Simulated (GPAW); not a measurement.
**Energy-loss spectra of GaSb at finite momentum**

What would EELS show for GaSb at finite q? The cell comes from an older database entry, whose edges can differ from later determinations, mostly by under a per cent.

Calculated with GPAW 26.7.0; DFT, PBE, plane-wave PAW (GPAW data sets), scalar-relativistic, RPA, finite momentum transfer.

Most raw output is cut from this account.

The database entry behind the starting cell differs from later determinations by our own check (about 0.4 % long), so it need not match the best structure at ambient conditions.

## Step 1: Starting point

Symmetry: F-43m, No. 216, cubic system. The conventional cell has a = 6.118 Å, b = 6.118 Å, c = 6.118 Å, α = 90.00°, β = 90.00°, γ = 90.00°. Sb has 4 Ga at 2.65 Å nearest. Nearest to Ga lie 4 Sb at 2.65 Å. Farther neighbours are not listed.

## Step 2: Ground state

The self-consistent density comes first; it also tells whether there is a gap, which decides the occupations and the need for a Drude term.

This step: DFT, PBE, plane-wave PAW (GPAW data sets), scalar-relativistic, ground state (GPAW 26.7.0).

The input, gs.py:

```python
from ase import Atoms
from ase.dft.bandgap import bandgap
from gpaw import GPAW, PW, FermiDirac

atoms = Atoms(['Sb', 'Ga'],
              cell=[[0.000000000000, 3.059000000000, 3.059000000000],
                    [3.059000000000, 0.000000000000, 3.059000000000],
                    [3.059000000000, 3.059000000000, 0.000000000000]],
              scaled_positions=[[0.750000000000, 0.750000000000, 0.750000000000],
                                [0.000000000000, 0.000000000000, 0.000000000000]],
              pbc=[True, True, True])
atoms.calc = GPAW(mode=PW(500), xc='PBE', kpts={'size': (6, 6, 6), 'gamma': True},
                  occupations=FermiDirac(0.05), maxiter=150, txt='gs.txt')
print('energy (eV)', atoms.get_potential_energy())
print('Fermi level (eV)', atoms.calc.get_fermi_level())
print('valence electrons', atoms.calc.get_number_of_electrons())
print('gap (eV)', bandgap(atoms.calc, output=None)[0])
print('direct gap (eV)', bandgap(atoms.calc, direct=True, output=None)[0])
atoms.calc.write('gs.gpw')
```

Run with:

```bash
$ OMP_NUM_THREADS=1 python gs.py
```

The job ended after 8.4 s (1 thread of Arm Neoverse V1, shared host; peak memory 0.14 GiB).

Numbers from this step:

| Property | Result |
| --- | --- |
| energy | -7.611 eV |
| Fermi energy | 4.970 eV |
| electrons | 18 |

The gap, 0.09 eV, is so small that the occupations stay smeared.

## Step 3: Bands for the response

The response needs many more empty bands than the density does.

This step: DFT, PBE, plane-wave PAW (GPAW data sets), scalar-relativistic, bands at fixed density (GPAW 26.7.0).

The input, nscf.py:

```python
from ase.dft.bandgap import bandgap
from gpaw import GPAW, FermiDirac

calc = GPAW('gs.gpw').fixed_density(kpts={'size': (10, 10, 10), 'gamma': True}, nbands=44, convergence={'bands': 38},
                                    occupations=FermiDirac(0.05), txt='nscf.txt')
print('gap (eV)', bandgap(calc, output=None)[0])
print('direct gap (eV)', bandgap(calc, direct=True, output=None)[0])
print('top band over the Fermi level (eV)', min(calc.get_eigenvalues(kpt=k)[37] for k in range(len(calc.get_ibz_k_points()))) - calc.get_fermi_level())
calc.write('full.gpw', mode='all')
```

Run with:

```bash
$ OMP_NUM_THREADS=1 python nscf.py
```

It took 95 s on 1 thread; peak memory 0.21 GiB.

## Step 4: Loss at finite momentum

The inverse dielectric function at finite momentum is what electrons and inelastic X-rays measure.

This step: DFT, PBE, plane-wave PAW (GPAW data sets), scalar-relativistic, RPA, finite momentum transfer (GPAW 26.7.0).

The input, eels.py:

```python
import numpy as np
from gpaw.response.df import DielectricFunction

df = DielectricFunction('full.gpw', frequencies={'type': 'nonlinear', 'domega0': 0.03, 'omega2': 8},
                        ecut=60,
                        eta=0.1,
                        nbands=38,
                        txt='df.txt')
for i, q_c in enumerate([[0.1000000000, 0.0000000000, 0.0000000000], [0.2000000000, 0.0000000000, 0.0000000000], [0.5000000000, 0.0000000000, 0.0000000000]]):
    df.get_eels_spectrum(xc='RPA', q_c=np.array(q_c), filename=f'eels_{i}.csv')
```

Run with:

```bash
$ OMP_NUM_THREADS=1 python eels.py
```

Run time: 60 s. Hardware: 1 thread; peak memory 0.33 GiB.

Read-outs, printed or worked out from the files:

| Property | Result |
| --- | --- |
| centre of weight of the strongest loss peak in the window | 14.98 eV |

The loss function −Im 1/ε(q,E) has structure finer than the step of the table below, so its rows give means over 0.5 eV, whole bins alone (the curve runs from 0 to 28.2 eV). Peaks (eV: height): q = 0.18 Å⁻¹ 15.25: 3.45; q = 0.36 Å⁻¹ 15.44: 3.85; q = 0.89 Å⁻¹ 17.39: 1.91, 19.81: 2.17.

The momentum lies along (-0.58, 0.58, 0.58); shown as far as the bands summed reach, 28 eV; sum at mesh points, not converged in k. Loss function −Im 1/ε(q,E) against energy loss; means over each step:

```
energy loss (eV)  q = 0.18 Å⁻¹  q = 0.36 Å⁻¹  q = 0.89 Å⁻¹
             0.5       0.00206       0.00204       0.00125
             1.0       0.00471       0.00253       0.00215
             1.5       0.00971       0.00320       0.00261
             2.0        0.0208       0.00866       0.00472
             2.5        0.0414        0.0262       0.00962
             3.0        0.0537        0.0358        0.0226
             3.5        0.0529        0.0508        0.0283
             4.0        0.0492        0.0611        0.0488
             4.5        0.0782        0.0744        0.0737
             5.0        0.0978        0.0981        0.0909
             5.5         0.101        0.0891        0.0943
             6.0         0.117        0.0808         0.105
             6.5         0.134         0.137         0.101
             7.0         0.149         0.188         0.124
             7.5         0.228         0.244         0.144
             8.0         0.296         0.218         0.165
             8.5         0.280         0.235         0.171
             9.0         0.274         0.292         0.210
             9.5         0.361         0.362         0.242
            10.0         0.439         0.394         0.269
            10.5         0.481         0.455         0.283
            11.0         0.651         0.580         0.300
            11.5         0.888         0.689         0.335
            12.0          1.08         0.885         0.410
            12.5          1.28          1.02         0.451
            13.0          1.62          1.39         0.537
            13.5          2.36          1.85         0.635
            14.0          3.19          2.38         0.779
            14.5          3.14          2.74          1.18
            15.0          3.23          3.30          1.19
            15.5          3.35          3.53          1.27
            16.0          2.92          2.87          1.26
            16.5          2.38          2.55          1.41
            17.0          1.62          1.87          1.53
            17.5          1.26          1.42          1.82
            18.0         0.996          1.23          1.71
            18.5         0.810         0.967          1.85
            19.0         0.617         0.727          1.78
            19.5         0.492         0.642          1.85
            20.0         0.440         0.538          1.90
            20.5         0.380         0.421          1.41
            21.0         0.311         0.380          1.01
            21.5         0.266         0.322         0.827
            22.0         0.241         0.273         0.719
            22.5         0.218         0.233         0.566
            23.0         0.175         0.200         0.428
            23.5         0.150         0.174         0.320
            24.0         0.143         0.159         0.273
            24.5         0.133         0.142         0.245
            25.0         0.118         0.121         0.201
            25.5         0.102         0.102         0.166
            26.0        0.0817        0.0797         0.143
            26.5        0.0614        0.0644         0.121
            27.0        0.0481        0.0558         0.106
            27.5        0.0431        0.0487        0.0867
```

## Step 5: Summary of results

* centre of weight of the strongest loss peak in the window (loss at finite momentum, q = 0.18 per Å): 15.0 eV

In words: At q = 0.18 Å⁻¹ the loss function has distinct maxima near 14.1 eV and 15.3 eV. Heights and fine structure depend on the k-mesh and the broadening typed. Spin-orbit coupling is left out although heavy atoms are present. The window ends at 28 eV, and stronger loss can lie above it. 

[Machine, clock and banner lines and Python warnings are left out of the logs.]

[Logs are printed without paths, hosts, clocks, repeated set-up lines and the standing remarks that a program may print on its own settings, such as how far it seeks lower states.]

[Hosts, paths, dates, database ids (printed as entryN), source tags and the programs' standing remarks are cut or masked in the printed files.]
